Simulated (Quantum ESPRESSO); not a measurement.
# BaS (Fm-3m): functionals and potentials for phonons, part 2 of 4

How much do the vibrations of BaS (Fm-3m) move from one level of theory to another?

Quantum ESPRESSO 7.5; DFT LDA, scalar-relativistic, plane waves, PseudoDojo norm-conserving pseudopotentials.

So far. Step 2 (A first look): A gap of 1.9 eV opens on this mesh, so the crystal is taken as an insulator; the start stands at -2.2 GPa. Step 4 (Self-consistent run for the response): The cell stands at -0.004 GPa, close enough for phonons.

## Step 5: Zone-centre response

At q = 0 one unit cell holds all displacements; symmetry groups them into irreducible representations that are solved one by one. The response to a field gives ε∞ and the Born charges, which polar modes need.

The input, ph.in:

```
phonons
&inputph
   prefix = 'x'
   outdir = './tmp'
   fildyn = 'g.dyn'
   tr2_ph = 1.0d-18
   epsil = .true.
/
0.000000000000 0.000000000000 0.000000000000
```

The run is started by

```sh
$ OMP_NUM_THREADS=1 mpirun -n 4 ph.x -nk 4 -in ph.in > ph.out
```

Output:

```text
[banners, grids, parts of the stress and lines that vanish by symmetry left out]
[banner, memory and clock lines left out]
Program PHONON v.7.5

     ./tmp/x.save/

     IMPORTANT: XC functional enforced from input :
     Exchange-correlation= PW
                           (   1   4   0   0   0   0   0)
     Any further DFT definition will be discarded
     Please, verify this is what you really want

     G-vector sticks info

     Reading collected, re-writing distributed wavefunctions in ./tmp/

     Number and degeneracy of irreps per q-point
       N         xq(1)         xq(2)         xq(3)   N irreps
       1   0.000000000   0.000000000   0.000000000       2
        3   3

     Calculation of q =    0.0000000   0.0000000   0.0000000

     phonons

     bravais-lattice index     =            0
     lattice parameter (alat)  =       8.3986  a.u.
     unit-cell volume          =     418.8981 (a.u.)^3
     number of atoms/cell      =            2
     number of atomic types    =            2
     kinetic-energy cut-off    =      57.0000  Ry
     charge density cut-off    =     228.0000  Ry
     convergence threshold     =      1.0E-18
     beta                      =       0.7000
     number of iterations used =            4
     Exchange-correlation= PW
                           (   1   4   0   0   0   0   0)

     celldm(1)=    8.39862  celldm(2)=    0.00000  celldm(3)=    0.00000
     celldm(4)=    0.00000  celldm(5)=    0.00000  celldm(6)=    0.00000

     crystal axes: (cart. coord. in units of alat)
               a(1) = (  0.0000  0.7071  0.7071 )
               a(2) = (  0.7071  0.0000  0.7071 )
               a(3) = (  0.7071  0.7071  0.0000 )

     reciprocal axes: (cart. coord. in units 2 pi/alat)
               b(1) = ( -0.7071  0.7071  0.7071 )
               b(2) = (  0.7071 -0.7071  0.7071 )
               b(3) = (  0.7071  0.7071 -0.7071 )

     Atoms inside the unit cell:

     Cartesian axes

     site n.  atom      mass           positions (alat units)
        1  Ba    137.3270   tau(    1) = (    0.00000    0.00000    0.00000  )
        2  S      32.0600   tau(    2) = (    0.70711    0.70711    0.70711  )

     Computing dynamical matrix for
                    q = (   0.0000000   0.0000000   0.0000000 )

     49 Sym.Ops. (with q -> -q+G )

     G cutoff =  407.3715  (  24309 G-vectors)     FFT grid: ( 45, 45, 45)
     number of k points=    16
                       cart. coord. in units 2pi/alat
        k(    1) = (   0.0000000   0.0000000   0.0000000), wk =   0.0092593
        k(    2) = (   0.1178511   0.1178511  -0.1178511), wk =   0.0740741
        k(    3) = (   0.2357023   0.2357023  -0.2357023), wk =   0.0740741
        [... further k-points left out ...]

     PseudoPot. # 1 for Ba read from file:
     ./pseudo/Ba.upf
     Pseudo is Norm-conserving + core correction, Zval = 10.0
     Using radial grid of 1912 points,  6 beta functions with:
                l(1) =   0
                l(2) =   0
                l(3) =   1
                l(4) =   1
                l(5) =   2
                l(6) =   2

     PseudoPot. # 2 for S  read from file:
     ./pseudo/S.upf
     Pseudo is Norm-conserving + core correction, Zval =  6.0
     Using radial grid of 1132 points,  6 beta functions with:
                l(1) =   0
                l(2) =   0
                l(3) =   1
                l(4) =   1
                l(5) =   2
                l(6) =   2

     Mode symmetry, O_h (m-3m)  point group:

     Electric field:
     Dielectric constant
     Born effective charges as d Force / d E

     Atomic displacements:
     There are    2 irreducible representations

     Representation     1      3 modes -  To be done

     Representation     2      3 modes -  To be done

     Alpha used in Ewald sum =   2.3000

     Electric Fields Calculation

      iter #   1   av.it.:   6.5
      thresh= 1.000E-02 alpha_mix =  0.700 |ddv_scf|^2 =  2.029E-07

      iter #   2   av.it.:  11.9
      thresh= 4.504E-05 alpha_mix =  0.700 |ddv_scf|^2 =  2.909E-08

      iter #   3   av.it.:  11.4
      thresh= 1.706E-05 alpha_mix =  0.700 |ddv_scf|^2 =  5.589E-10

      iter #   4   av.it.:  11.5
      thresh= 2.364E-06 alpha_mix =  0.700 |ddv_scf|^2 =  1.990E-11

      iter #   5   av.it.:  11.7
      thresh= 4.461E-07 alpha_mix =  0.700 |ddv_scf|^2 =  4.498E-13

      iter #   6   av.it.:  11.4
      thresh= 6.707E-08 alpha_mix =  0.700 |ddv_scf|^2 =  4.899E-16

      iter #   7   av.it.:  11.8
      thresh= 2.213E-09 alpha_mix =  0.700 |ddv_scf|^2 =  1.876E-17

      iter #   8   av.it.:  11.9
      thresh= 4.332E-10 alpha_mix =  0.700 |ddv_scf|^2 =  6.234E-20

     End of electric fields calculation

          Dielectric constant in cartesian axis

          (       5.260121918      -0.000000000      -0.000000000 )
          (      -0.000000000       5.260121918      -0.000000000 )
          (      -0.000000000      -0.000000000       5.260121918 )

          Effective charges (d Force / dE) in cartesian axis without acoustic sum rule applied (asr)

           atom    1  Ba    Mean Z*:        2.64529
      Ex  (        2.64529        0.00000       -0.00000 )
      Ey  (        0.00000        2.64529       -0.00000 )
      Ez  (       -0.00000       -0.00000        2.64529 )
           atom    2  S     Mean Z*:       -2.65933
      Ex  (       -2.65933        0.00000        0.00000 )
      Ey  (        0.00000       -2.65933        0.00000 )
      Ez  (        0.00000        0.00000       -2.65933 )

          Effective charges Sum: Mean:       -0.01404
             -0.01404        0.00000        0.00000
              0.00000       -0.01404        0.00000
              0.00000        0.00000       -0.01404

          Effective charges (d Force / dE) in cartesian axis with asr applied:
           atom    1  Ba    Mean Z*:        2.65231
      E*x (        2.65231       -0.00000       -0.00000 )
      E*y (       -0.00000        2.65231       -0.00000 )
      E*z (       -0.00000       -0.00000        2.65231 )
           atom    2  S     Mean Z*:       -2.65231
      E*x (       -2.65231        0.00000        0.00000 )
      E*y (        0.00000       -2.65231        0.00000 )
      E*z (        0.00000        0.00000       -2.65231 )

     Representation #   1 modes #   1   2   3

     Self-consistent Calculation

      iter #   1   av.it.:   5.9
      thresh= 1.000E-02 alpha_mix =  0.700 |ddv_scf|^2 =  1.481E-07

      iter #   2   av.it.:  12.0
      thresh= 3.849E-05 alpha_mix =  0.700 |ddv_scf|^2 =  3.323E-08

      iter #   3   av.it.:  11.6
      thresh= 1.823E-05 alpha_mix =  0.700 |ddv_scf|^2 =  1.597E-10

      iter #   4   av.it.:  12.0
      thresh= 1.264E-06 alpha_mix =  0.700 |ddv_scf|^2 =  5.176E-12

      iter #   5   av.it.:  12.1
      thresh= 2.275E-07 alpha_mix =  0.700 |ddv_scf|^2 =  1.246E-13

      iter #   6   av.it.:  11.8
      thresh= 3.530E-08 alpha_mix =  0.700 |ddv_scf|^2 =  1.665E-16

[...]
End of self-consistent calculation

     Convergence has been achieved

     Representation #   2 modes #   4   5   6

     Self-consistent Calculation

[...]
iter #   2   av.it.:  12.3
      thresh= 4.594E-05 alpha_mix =  0.700 |ddv_scf|^2 =  3.533E-08

      iter #   3   av.it.:  12.0
      thresh= 1.880E-05 alpha_mix =  0.700 |ddv_scf|^2 =  4.188E-10

      iter #   4   av.it.:  12.1
      thresh= 2.047E-06 alpha_mix =  0.700 |ddv_scf|^2 =  1.652E-11

      iter #   5   av.it.:  12.5
      thresh= 4.065E-07 alpha_mix =  0.700 |ddv_scf|^2 =  6.035E-14

      iter #   6   av.it.:  12.0
      thresh= 2.457E-08 alpha_mix =  0.700 |ddv_scf|^2 =  1.353E-16

      iter #   7   av.it.:  11.9
      thresh= 1.163E-09 alpha_mix =  0.700 |ddv_scf|^2 =  5.922E-18

      iter #   8   av.it.:  12.2
      thresh= 2.434E-10 alpha_mix =  0.700 |ddv_scf|^2 =  6.245E-20

     End of self-consistent calculation

     Convergence has been achieved

     Number of q in the star =    1
     List of q in the star:
          1   0.000000000   0.000000000   0.000000000

          Dielectric constant in cartesian axis

          (       5.260121918      -0.000000000      -0.000000000 )
          (      -0.000000000       5.260121918      -0.000000000 )
          (      -0.000000000      -0.000000000       5.260121918 )

          Effective charges (d Force / dE) in cartesian axis without acoustic sum rule applied (asr)

           atom    1  Ba    Mean Z*:        2.64529
      Ex  (        2.64529        0.00000       -0.00000 )
      Ey  (        0.00000        2.64529       -0.00000 )
      Ez  (       -0.00000       -0.00000        2.64529 )
           atom    2  S     Mean Z*:       -2.65933
      Ex  (       -2.65933        0.00000        0.00000 )
      Ey  (        0.00000       -2.65933        0.00000 )
      Ez  (        0.00000        0.00000       -2.65933 )

          Effective charges Sum: Mean:       -0.01404
             -0.01404        0.00000        0.00000
              0.00000       -0.01404        0.00000
              0.00000        0.00000       -0.01404

          Effective charges (d Force / dE) in cartesian axis with asr applied:
           atom    1  Ba    Mean Z*:        2.65231
      E*x (        2.65231       -0.00000       -0.00000 )
      E*y (       -0.00000        2.65231       -0.00000 )
      E*z (       -0.00000       -0.00000        2.65231 )
           atom    2  S     Mean Z*:       -2.65231
      E*x (       -2.65231        0.00000        0.00000 )
      E*y (        0.00000       -2.65231        0.00000 )
      E*z (        0.00000        0.00000       -2.65231 )

     Diagonalizing the dynamical matrix

     q = (    0.000000000   0.000000000   0.000000000 )

 **************************************************************************
     freq (    1) =       0.007173 [THz] =       0.239266 [cm-1]
     freq (    2) =       0.007173 [THz] =       0.239266 [cm-1]
     freq (    3) =       0.007173 [THz] =       0.239266 [cm-1]
     freq (    4) =       4.567649 [THz] =     152.360373 [cm-1]
     freq (    5) =       4.567649 [THz] =     152.360373 [cm-1]
     freq (    6) =       4.567649 [THz] =     152.360373 [cm-1]
 **************************************************************************

     Mode symmetry, O_h (m-3m)  point group:

     freq (   1-   3) =          0.2  [cm-1]   --> T_1u G_15  G_4- I
     freq (   4-   6) =        152.4  [cm-1]   --> T_1u G_15  G_4- I
```

Elapsed: 63 s, on 4 MPI ranks of Intel Xeon at 2.70GHz, shared host; 4.2 min of CPU time.

Read from the output:

```
miss of the charge sum rule                                       : 0.01404 e
largest acoustic frequency at the zone centre before the sum rule : 0.24 cm⁻¹
highest optical zone-centre mode (no LO-TO term)                  : 152.4 cm⁻¹
lowest optical zone-centre mode                                   : 152.4 cm⁻¹
mean high-frequency dielectric constant                           : 5.260
largest Born charge in size (third of the trace)                  : 2.659 e
```

Born charge (rows field, columns displacement), before the sum rule (e), principal values of the symmetric part by kind of site:

```
atom  atoms with these values    low  middle   high   mean
 Ba1                        1   2.65    2.65   2.65   2.65
  S2                        1  -2.66   -2.66  -2.66  -2.66
```

In full for Ba1:

```
2.65 0.00 0.00
0.00 2.65 0.00
0.00 0.00 2.65
```

High-frequency dielectric tensor:

```
5.26 0.00 0.00
0.00 5.26 0.00
0.00 0.00 5.26
```

The acoustic modes at Γ come out as far as 0.2 cm⁻¹ from zero, where they should vanish, a small numerical error; the Born charges miss their sum rule by 0.014 e, which is good.

## Step 6: Zone-centre analysis

A rigid shift of the crystal must cost nothing, but grids and finite bases break this; the acoustic sum rule is imposed before the matrix is diagonalised again. With Born charges the intensities follow, and the static dielectric tensor.

The input, dynmat.in:

```
&input
   fildyn = 'g.dyn'
   asr = 'simple'
   fileig = 'dynmat.eig'
   lperm = .true.
/
```

The run is started by

```sh
$ dynmat.x -in dynmat.in > dynmat.out
```

Output:

```text
[banner, memory and clock lines left out]
Program DYNMAT v.7.5

     Reading Dynamical Matrix from file g.dyn
     ...Force constants read
     ...epsilon and Z* read
     A direction for q was not specified:TO-LO splitting will be absent

     Polarizability (A^3 units)
     multiply by 0.413216 for Clausius-Mossotti correction
        21.043788   -0.000000   -0.000000
        -0.000000   21.043788   -0.000000
        -0.000000   -0.000000   21.043788

     IR activities are in (D/A)^2/amu units

# mode   [cm-1]    [THz]      IR
    1      0.00    0.0000    0.0000
    2      0.00    0.0000    0.0000
    3      0.00    0.0000    0.0000
    4    152.36    4.5677    6.2442
    5    152.36    4.5677    6.2442
    6    152.36    4.5677    6.2442

Electronic dielectric permittivity tensor (relative, adimensional)
         5.260122   -0.000000   -0.000000
        -0.000000    5.260122   -0.000000
        -0.000000   -0.000000    5.260122

 ... with zone-center polar mode contributions
        14.502056    0.000000    0.000000
         0.000000   14.502056    0.000000
         0.000000    0.000000   14.502056
```

The job ended after 0.68 s (1 thread).

Read from the output:

| Property | Result |
| --- | --- |
| mean static dielectric constant | 14.50 |

Unit eigenvectors of the mass-weighted matrix after the sum rule; no LO-TO term. The modes at Γ (shares of kinetic energy by element, %):

```
mode  frequency (cm⁻¹)  symmetry  Ba %  S %
   1               0.0  acoustic    81   19
   2               0.0  acoustic    81   19
   3               0.0  acoustic    81   19
   4             152.4       T1u    19   81
   5             152.4       T1u    19   81
   6             152.4       T1u    19   81
```

Displacements in mode 5 (152.4 cm⁻¹), the largest set to 1:
```
Ba1  0.00  0.00 -0.23
S2   0.00  0.00  1.00
```

Degenerate modes summed, no LO-TO term. Lines of the infrared spectrum (strongest = 100):

```
position (cm⁻¹)  lines merged  label  IR intensity, relative
            152             3    T1u                     100
```

Static dielectric tensor (ions relaxed, fixed cell):

```
14.50  0.00  0.00
 0.00 14.50  0.00
 0.00  0.00 14.50
```

The rule moves no optical mode by more than 0.1 cm⁻¹.

## Step 7: The LO-TO splitting (1 0 0)

A longitudinal polar mode sets up a macroscopic field that stiffens it; the term hangs on the direction from which q goes to zero.

The input, dynmat.in:

```
&input
   fildyn = 'g.dyn'
   asr = 'simple'
   fileig = 'dynmat.eig'
   q(1) = 1.0
   q(2) = 0.0
   q(3) = 0.0
/
```

The run is started by

```sh
$ dynmat.x -in dynmat.in > dynmat.out
```

Output:

```text
[banner, memory and clock lines left out]
Program DYNMAT v.7.5

     Reading Dynamical Matrix from file g.dyn
     ...Force constants read
     ...epsilon and Z* read

     Polarizability (A^3 units)
     multiply by 0.413216 for Clausius-Mossotti correction
        21.043788   -0.000000   -0.000000
        -0.000000   21.043788   -0.000000
        -0.000000   -0.000000   21.043788

     IR activities are in (D/A)^2/amu units

# mode   [cm-1]    [THz]      IR
    1      0.00    0.0000    0.0000
    2      0.00    0.0000    0.0000
    3      0.00    0.0000    0.0000
    4    152.36    4.5677    6.2442
    5    152.36    4.5677    6.2442
    6    252.99    7.5843    6.2442
```

The job ended after 0.66 s (1 thread).

This step gave:

| Item | Value |
| --- | --- |
| highest mode moved by the LO-TO term | 253.0 cm⁻¹ |

Zone-centre frequencies as printed; negative means imaginary. Modes:

```
mode  frequency (cm⁻¹)
   1                 0
   2                 0
   3                 0
   4             152.4
   5             152.4
   6               253
```

The field moves one mode, from 152 to 253 cm⁻¹; the others stay.

## Step 8: Relaxing the cell and atoms, PBE, PseudoDojo NC

Each level has its own equilibrium cell, and frequencies belong to that cell.

The potential files change with the level, under the same file names as before.

This step: DFT PBE, scalar-relativistic, plane waves, PseudoDojo norm-conserving pseudopotentials (Quantum ESPRESSO 7.5).

The input, relax.in:

```
&control
   calculation = 'vc-relax'
   prefix = 'x'
   outdir = './tmp'
   pseudo_dir = './pseudo'
   tprnfor = .true.
   tstress = .true.
   forc_conv_thr = 2.0d-05
   etot_conv_thr = 1.0d-07
   nstep = 40
/
&system
   ibrav = 0
   nat = 2
   ntyp = 2
   ecutwfc = 68
   occupations = 'fixed'
   nbnd = 10
/
&electrons
   conv_thr = 1.0d-11
   mixing_beta = 0.7
   electron_maxstep = 100
/
&ions
/
&cell
   press_conv_thr = 0.2
/
ATOMIC_SPECIES
 Ba    137.3270  Ba.upf
 S      32.0600  S.upf
CELL_PARAMETERS angstrom
     0.000000000    3.142634819    3.142634819
     3.142634819    0.000000000    3.142634819
     3.142634819    3.142634819    0.000000000
ATOMIC_POSITIONS crystal
 Ba     0.000000000   0.000000000   0.000000000
 S      0.500000000   0.500000000   0.500000000
K_POINTS automatic
 6 6 6 0 0 0
```

The run is started by

```sh
$ OMP_NUM_THREADS=1 mpirun -n 4 pw.x -nk 4 -in relax.in > relax.out
```

Output:

```text
[banners, grids, parts of the stress and lines that vanish by symmetry left out]
[banner, memory and clock lines left out]
Program PWSCF v.7.5

[...]
kinetic-energy cutoff     =      68.0000  Ry
     charge density cutoff     =     272.0000  Ry
     scf convergence threshold =      1.0E-11
[...]
energy convergence thresh.=      1.0E-07
     force convergence thresh. =      2.0E-05
     press convergence thresh. =      2.0E-01
     Exchange-correlation= PBE
                           (   1   4   3   4   0   0   0)
[...]
48 Sym. Ops., with inversion, found
[...]
number of k points=    16
[...]
End of self-consistent calculation
[...]
highest occupied, lowest unoccupied level (ev):     6.3706    8.4325
!    total energy              =     -78.49326838 Ry
[...]
convergence has been achieved in  10 iterations
[...]
kinetic-energy cutoff     =      68.0000  Ry
     charge density cutoff     =     272.0000  Ry
     scf convergence threshold =      1.0E-13
[...]
press convergence thresh. =      2.0E-01
     Exchange-correlation= PBE
                           (   1   4   3   4   0   0   0)
[...]
48 Sym. Ops., with inversion, found
[...]
number of k points=    16
[...]
c_bands:  1 eigenvalues not converged
[...]
End of self-consistent calculation
[...]
highest occupied, lowest unoccupied level (ev):     5.6536    7.8389
!    total energy              =     -78.49695611 Ry
[...]
convergence has been achieved in  13 iterations
[...]
atom    1 type  1   force =     0.00000000    0.00000000   -0.00000000
     atom    2 type  2   force =     0.00000000    0.00000000    0.00000000
     Total force =     0.000000     Total SCF correction =     0.000000
[...]
total   stress  (Ry/bohr**3)                   (kbar)     P=       -0.00
[...]
XML data file, charge density, pseudopotentials, collected wavefunctions
```

It took 28 s on 4 MPI ranks.

Step by step:

```
step  energy less that of the first step (eV)  largest force (eV/Å)  pressure (GPa)  volume (Å³)
   1                                   0.0000                0.0000            3.61        62.07
   2                                  -0.0223                0.0000            2.61        63.22
   3                                  -0.0390                0.0000            1.59        64.51
   4                                  -0.0499                0.0000            0.24        66.46
   5                                  -0.0502                0.0000            0.01        66.81
   6                                  -0.0502                0.0000            0.00        66.83
   7                                  -0.0502                0.0000            0.00        66.83
```

```
conventional cell, symmetrised  before  after  change
                         a (Å)   6.285  6.442  +2.5 %
                         b (Å)   6.285  6.442  +2.5 %
                         c (Å)   6.285  6.442  +2.5 %
              volume (Å³/atom)   31.04  33.42  +7.7 %
```

Final coordinates:

```
Ba S
1.0
     0.00000    3.22098    3.22098
     3.22098    0.00000    3.22098
     3.22098    3.22098    0.00000
Ba S
1 1
Direct
  0.00000 0.00000 0.00000
  0.50000 0.50000 0.50000
```

Read from the output:

| Item | Value |
| --- | --- |
| volume per atom | 33.42 Å³ |
| pressure | 0 GPa |
| gap on the k-mesh | 2.185 eV |

The volume changes by +7.7 % from the cell with which this run began.

(Continued in part 3 of 4.)

[Host names and launcher messages were left out of these logs when they were recorded.]

[Logs are printed without paths, hosts, clocks, repeated set-up lines and the standing remarks that a program may print on its own settings, such as how far it seeks lower states.]

[Hosts, paths, dates, database ids (printed as entryN), source tags and the programs' standing remarks are cut or masked in the printed files.]
